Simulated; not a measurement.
**ThAs (Fm-3m): phonons at finite temperature**

How do the phonons of ThAs change with temperature at fixed cell?

Main program and level: unnamed code; DFT PBE, scalar-relativistic, plane waves, norm-conserving pseudopotentials (unnamed code's own file for Th).

### Step 1. Starting point

Symmetry: Fm-3m, No. 225, cubic system. The conventional cell has a = 5.972 Å, b = 5.972 Å, c = 5.972 Å, α = 90.00°, β = 90.00°, γ = 90.00°. Nearest to Th lie 6 As at 2.99 Å. Nearest to As lie 6 Th at 2.99 Å. Farther neighbours are not listed.

### Step 2. A first coarse run

A cheap single point shows whether the cell is a metal or an insulator and how far it is from rest; that sets the k-mesh and the occupations of what follows.

Input file input.yaml:

```yaml
crystal:
  lattice:
    - [0.0, 2.986, 2.986]
    - [2.986, 0.0, 2.986]
    - [2.986, 2.986, 0.0]
  atoms:
    - { symbol: Th, position: [0.0, 0.0, 0.0] }
    - { symbol: As, position: [0.5, 0.5, 0.5] }
kpoints:
  mp_grid: { grid: [6, 6, 6] }
hamiltonian:
  xc: pbe
  pseudopotentials: { kind: nc, accuracy: standard }
scf:
  occupations: { method: gaussian, width: 0.1 }
  lower_state_search: "off"
output:
  forces: true
  stress: true
  eigenvalues: true
```

Command:

```console
> dft run input.yaml --threads 18 --pin off --max-ram 92160MiB --backend cuda --events-out ev --progress --plain --runs-dir out --max-vram 78GiB
```

Numbers of over 12 decimals in the logs are rounded to 6 here.

Output:

```text
Engine: dft, aarch64-unknown-linux-gnu
Pseudopotentials: kind: nc
Pseudopotential: Th, nc, valence charge 22, recommended cutoff 950 eV (normal), Th.nc.paw
Pseudopotential: As, nc, valence charge 15, recommended cutoff 1142.878222 eV (normal), As.nc.paw (PseudoDojo's, or run here from an input of PseudoDojo's; its table is named by hamiltonian.pseudopotentials.accuracy)
Functional definition: PBE
  parameter kappa = 0.804
  parameter beta = 0.066725
  exchange = pbe_x(kappa = kappa, mu = beta*pi^2/3)
  correlation = pbe_c(beta = beta)
device memory: the entry about to start is reckoned to put 1.8 GiB on a device that reports 145.7 GiB free (of which the cap on the GPU budget leaves the run 78.0 GiB)
GPU FFT provider: cuFFT
GPU libraries: cuBLAS 13.8.1, cuFFT 12.4.0, cuSOLVER 12.3.2
GPU matrix products: emulated (plane waves: as basis.precision tells), large ones in fixed point in workspaces of 1.00 GiB
Crystal: 2 atoms, lattice volume = 53.248 Å³
Basis set: ecut = 1142.878222 eV, 4645 PW (Γ), exchange–correlation on 96×96×96 points (8 copies of the dense FFT grid, shifted against one another)
Bands: 23, of which v1, the nominal top of the filled ones, is band 19 counted from 1 (18 counted from 0)
Symmetry: 48 space group operations
Space group: Fm-3m (ITA 225), of the structure as read, at distance tolerance 3.8e-5 Å
k-points: 16 of 216
Non-local potential: Th, projectors of the file, l = 0: 2, l = 1: 2, l = 2: 2, l = 3: 2
Non-local potential: As, projectors of the file, l = 0: 2, l = 1: 2, l = 2: 2
Initial density: superposition of atomic densities (chi_scale 0.1, normalization cell, long waves kept (reshape's long-wave potential 0.00 eV rms))
Initial wavefunctions: pseudopotential atomic-orbital guess
GPU buffer pool allocated for 110592 grid points (all kernels)
GPU transforms: local potential and band sums: pruned to the plane-wave sphere, on 45×48×48
Functional: x = pbe(κ = 0.804, μ = 0.219515), c = pbe(β = 0.066725)
SCF iter   1: F=—  HF=-7610.084296 eV  |F-HF|=—  |Δ(HF+E_count)|=         —  Δρ=6.00e-2  dr2=2.34e0  ethr=3.10e-3  ⟨swp⟩=6.1  Hψ=1588  notcnv=0
preconditioner: auto → none  [insulator: Δε(μ)=0.124 eV  Ē_g=10.574 eV  σ=0.100 eV  W_gap=0.62  n_scr=14 (ndim 8)  ℏωp=19.7 eV  f_vac=0.000  D(μ)=1.13/eV (n_scr^D=8)  ε∞_Penn≈4.5]
SCF iter   2: F=—  HF=-7609.466124 eV  |F-HF|=—  |Δ(HF+E_count)|=   6.18e-1  Δρ=2.43e-2  dr2=5.74e-1  ethr=3.10e-3  ⟨swp⟩=3.9  Hψ=915  notcnv=0
SCF iter   3: F=—  HF=-7609.294061 eV  |F-HF|=—  |Δ(HF+E_count)|=   1.72e-1  Δρ=1.07e-2  dr2=3.88e-2  ethr=1.55e-3  ⟨swp⟩=3.7  Hψ=760  notcnv=0
SCF iter   4: F=—  HF=-7609.286504 eV  |F-HF|=—  |Δ(HF+E_count)|=   7.56e-3  Δρ=2.44e-3  dr2=3.49e-3  ethr=1.05e-4  ⟨swp⟩=2.1  Hψ=684  notcnv=0
SCF iter   5: F=—  HF=-7609.285339 eV  |F-HF|=—  |Δ(HF+E_count)|=   1.17e-3  Δρ=6.35e-4  dr2=3.82e-4  ethr=9.43e-6  ⟨swp⟩=2.0  Hψ=602  notcnv=0
SCF iter   6: F=—  HF=-7609.285198 eV  |F-HF|=—  |Δ(HF+E_count)|=   1.41e-4  Δρ=2.31e-4  dr2=5.80e-5  ethr=1.03e-6  ⟨swp⟩=2.0  Hψ=502  notcnv=0
SCF iter   7: F=—  HF=-7609.286400 eV  |F-HF|=—  |Δ(HF+E_count)|=   1.20e-3  Δρ=2.77e-5  dr2=6.94e-7  ethr=1.57e-7  ⟨swp⟩=2.0  Hψ=507  notcnv=0
SCF iter   8: F=-7609.286400 eV  HF=-7609.286400 eV  |F-HF|=6.46e-11  |Δ(HF+E_count)|=   5.83e-8  Δρ=6.40e-6  dr2=2.36e-9  ethr=2.70e-10  ⟨swp⟩=11.6  Hψ=3044  notcnv=0
SCF 1 converged in 8 iterations: F = -7609.286400 eV  dr2 = 2.36e-9
SCF converged after 8 iterations
Free energy (F): -7609.286400 eV
Harris-Foulkes:  -7609.286400 eV  (|F-HF|=6.46e-11)
Internal energy: -7609.283235 eV  (E = F + TS)
E sigma→0 (E₀):  -7609.284817 eV
Entropy (-TS):   -0.003165 eV (-1.582 meV/atom)
Fermi energy:    16.094666 eV
--- Per-component energies (eV) ---
  E_band       = -827.845112
  E_kinetic    = 3752.313636
  E_local      = -5431.936470  (includes V_loc(G=0)·N_el)
  E_nonlocal   = -1812.157440
  E_hartree    = 1806.735476
  E_xc         = -1138.151552
  E_vxc        = -949.534773  (∫ρ·V_xc dr)
  E_ewald      = -4786.086885
  E_smearing   = -0.003165  (= −TS)
  E_closure    = -0.000000  (closes the sum)
  Σ components = -7609.286400   (vs F -7609.286400, Δ=0.00e0)
--- Forces (eV/Å), atoms counted from 1 ---
  atom   1  Th    -0.00000000    -0.00000000    -0.00000000
  atom   2  As    -0.00000000    -0.00000000    -0.00000000
  max |Σ_I F_I| component: 1.30e-22 eV/Å
--- Stress (GPa, compression-positive) ---
        2.164791      -0.000000       0.000000
        0.000000       2.164791      -0.000000
       -0.000000      -0.000000       2.164791
  P = ⅓ Tr σ = 2.1648 GPa (21.648 kbar)
--- Band table (eV; the first three rows and the last of 16) ---
  k-point 0: bands = [... 15 lower, 14.4224, 14.4224, 14.4224, 16.1547, 16.1547, 16.1547, 17.0730, 17.3167]
  k-point 1: bands = [... 15 lower, 13.1952, 13.7724, 13.7724, 16.0059, 16.4932, 16.4932, 17.6918, 17.7275]
  k-point 2: bands = [... 15 lower, 11.5426, 12.9393, 12.9393, 16.3582, 17.1400, 17.1400, 18.0149, 18.0149]
  k-point 15: bands = [... 15 lower, 12.8738, 13.6314, 13.7494, 15.7139, 17.2349, 17.7841, 17.8971, 17.9725]
```

The job ended after 1.1 s (1 × NVIDIA GB200 with 18 threads of Arm Neoverse V2, shared host; peak memory 1.1 GiB; 1.6 s of CPU time).

In the SCF lines HF is the Harris–Foulkes energy and dr2 the Hartree energy of the density residual, in eV; the loop may stop once dr2 is under the threshold and the program's other checks hold. Hψ counts applications of the Hamiltonian.

This step gave:

| Property | Result |
| --- | --- |
| pressure | 2.165 GPa |
| volume per atom | 26.62 Å³/atom |
| gap on the k-mesh | 0 eV |

The start is under 2.2 GPa at this level and looks like a metal on this mesh.

### Step 3. Single point at the given cell, occupations Gaussian, smearing width 0.1 eV

The cell is kept at the size of the database entry and symmetry fixes every atom, so there is nothing to relax; the run only refines mesh or occupations.

input.yaml, as its differences from that of step 2:

```diff
@@ -9,3 +9,3 @@
 kpoints:
-  mp_grid: { grid: [6, 6, 6] }
+  mp_grid: { grid: [12, 12, 12] }
 hamiltonian:
```

The mesh is denser.

Output:

```text
[...]
GPU FFT provider: cuFFT
GPU libraries: cuBLAS 13.8.1, cuFFT 12.4.0, cuSOLVER 12.3.2
[...]
Crystal: 2 atoms, lattice volume = 53.248 Å³
Basis set: ecut = 1142.878222 eV, 4645 PW (Γ), exchange–correlation on 96×96×96 points (8 copies of the dense FFT grid, shifted against one another)
Bands: 23, of which v1, the nominal top of the filled ones, is band 19 counted from 1 (18 counted from 0)
Symmetry: 48 space group operations
[...]
k-points: 72 of 1728
[...]
GPU buffer pool allocated for 110592 grid points (all kernels)
[...]
SCF iter   1: F=—  HF=-7610.081528 eV  |F-HF|=—  |Δ(HF+E_count)|=         —  Δρ=5.99e-2  dr2=2.34e0  ethr=3.10e-3  ⟨swp⟩=6.3  Hψ=7211  notcnv=0
[...]
SCF iter   8: F=-7609.280204 eV  HF=-7609.280204 eV  |F-HF|=4.11e-9  |Δ(HF+E_count)|=   5.71e-8  Δρ=5.20e-6  dr2=9.27e-9  ethr=2.70e-10  ⟨swp⟩=10.0  Hψ=13041  notcnv=0
SCF 1 converged in 8 iterations: F = -7609.280204 eV  dr2 = 9.27e-9
SCF converged after 8 iterations
Free energy (F): -7609.280204 eV
[...]
Internal energy: -7609.275054 eV  (E = F + TS)
E sigma→0 (E₀):  -7609.277629 eV
Entropy (-TS):   -0.005150 eV (-2.575 meV/atom)
Fermi energy:    16.007741 eV
[...]
--- Stress (GPa, compression-positive) ---
        2.117034       0.000000      -0.000000
       -0.000000       2.117034       0.000000
       -0.000000      -0.000000       2.117034
  P = ⅓ Tr σ = 2.1170 GPa (21.170 kbar)
--- Band table (eV; the first three rows and the last of 72) ---
  k-point 0: bands = [... 15 lower, 14.4172, 14.4172, 14.4172, 16.1547, 16.1547, 16.1547, 17.0717, 17.3155]
  k-point 1: bands = [... 15 lower, 14.0211, 14.2118, 14.2118, 16.0760, 16.2491, 16.2491, 17.3002, 17.4632]
  k-point 2: bands = [... 15 lower, 13.1910, 13.7677, 13.7677, 16.0052, 16.4929, 16.4929, 17.6904, 17.7260]
  k-point 71: bands = [... 15 lower, 12.4449, 13.6306, 13.6306, 16.5548, 16.5548, 17.8384, 17.8384, 17.9968]
```

Run time: 1.5 s. Hardware: 1 × NVIDIA GB200 with 18 threads; peak memory 1 GiB.

Numbers from this step:

```
pressure : 2.117 GPa
```

The static pressure at this volume is 2.1 GPa, so this functional's own equilibrium cell is larger.

### Step 4. Single point at the given cell, occupations Methfessel-Paxton, smearing width 0.2 eV

The cell is kept at the size of the database entry and symmetry fixes every atom, so there is nothing to relax; the run only refines mesh or occupations.

input.yaml, as its differences from that of step 3:

```diff
@@ -14,3 +14,3 @@
 scf:
-  occupations: { method: gaussian, width: 0.1 }
+  occupations: { method: methfessel_paxton, width: 0.2 }
   lower_state_search: "off"
```

Output:

```text
[...]
GPU FFT provider: cuFFT
GPU libraries: cuBLAS 13.8.1, cuFFT 12.4.0, cuSOLVER 12.3.2
[...]
Crystal: 2 atoms, lattice volume = 53.248 Å³
Basis set: ecut = 1142.878222 eV, 4645 PW (Γ), exchange–correlation on 96×96×96 points (8 copies of the dense FFT grid, shifted against one another)
Bands: 23, of which v1, the nominal top of the filled ones, is band 19 counted from 1 (18 counted from 0)
Symmetry: 48 space group operations
[...]
k-points: 72 of 1728
[...]
GPU buffer pool allocated for 110592 grid points (all kernels)
[...]
SCF iter   1: F=—  HF=-7610.077449 eV  |F-HF|=—  |Δ(HF+E_count)|=         —  Δρ=6.00e-2  dr2=2.34e0  ethr=3.10e-3  ⟨swp⟩=5.5  Hψ=6891  notcnv=0
[...]
SCF iter   8: F=-7609.276868 eV  HF=-7609.276868 eV  |F-HF|=2.18e-9  |Δ(HF+E_count)|=   5.49e-8  S|Δr|=    0.00e0  Δρ=4.36e-6  dr2=6.28e-9  ethr=2.70e-10  ⟨swp⟩=10.0  Hψ=13161  notcnv=0
SCF 1 converged in 8 iterations: F = -7609.276868 eV  dr2 = 6.28e-9
SCF converged after 8 iterations
Stability not checked: this state was not tested for a lower state beside it, because cold or Methfessel-Paxton smearing, or corrected tetrahedra, fill the levels in a way that the test cannot read (fill_not_monotonic; see scf.lower_state_search)
Free energy (F): -7609.276868 eV
[...]
Internal energy: -7609.279449 eV  (E = F + TS)
E sigma→0 (E₀):  -7609.277513 eV
Entropy (-TS):   0.002581 eV (1.291 meV/atom)
Fermi energy:    16.000033 eV
[...]
--- Stress (GPa, compression-positive) ---
        2.102173      -0.000000       0.000000
       -0.000000       2.102173       0.000000
        0.000000       0.000000       2.102173
  P = ⅓ Tr σ = 2.1022 GPa (21.022 kbar)
--- Band table (eV; the first three rows and the last of 72) ---
  k-point 0: bands = [... 15 lower, 14.4170, 14.4170, 14.4170, 16.1544, 16.1544, 16.1544, 17.0706, 17.3151]
  k-point 1: bands = [... 15 lower, 14.0209, 14.2116, 14.2116, 16.0756, 16.2488, 16.2488, 17.2991, 17.4626]
  k-point 2: bands = [... 15 lower, 13.1909, 13.7676, 13.7676, 16.0048, 16.4925, 16.4925, 17.6892, 17.7250]
  k-point 71: bands = [... 15 lower, 12.4449, 13.6305, 13.6305, 16.5541, 16.5541, 17.8369, 17.8369, 17.9953]
```

The job ended after 1.3 s (1 × NVIDIA GB200 with 18 threads; peak memory 1 GiB; 2.7 s of CPU time).

Numbers from this step:

* pressure: 2.102 GPa

The static pressure at this volume is 2.1 GPa, so this functional's own equilibrium cell is larger.

(Continued in part 2 of 2.)

[Logs are printed without paths, hosts, clocks, repeated set-up lines and the standing remarks that a program may print on its own settings, such as how far it seeks lower states.]

[Hosts, paths, dates, database ids (printed as entryN), source tags and the programs' standing remarks are cut or masked in the printed files.]

[A step with changed settings may run another functional than the one named; its input shows which.]
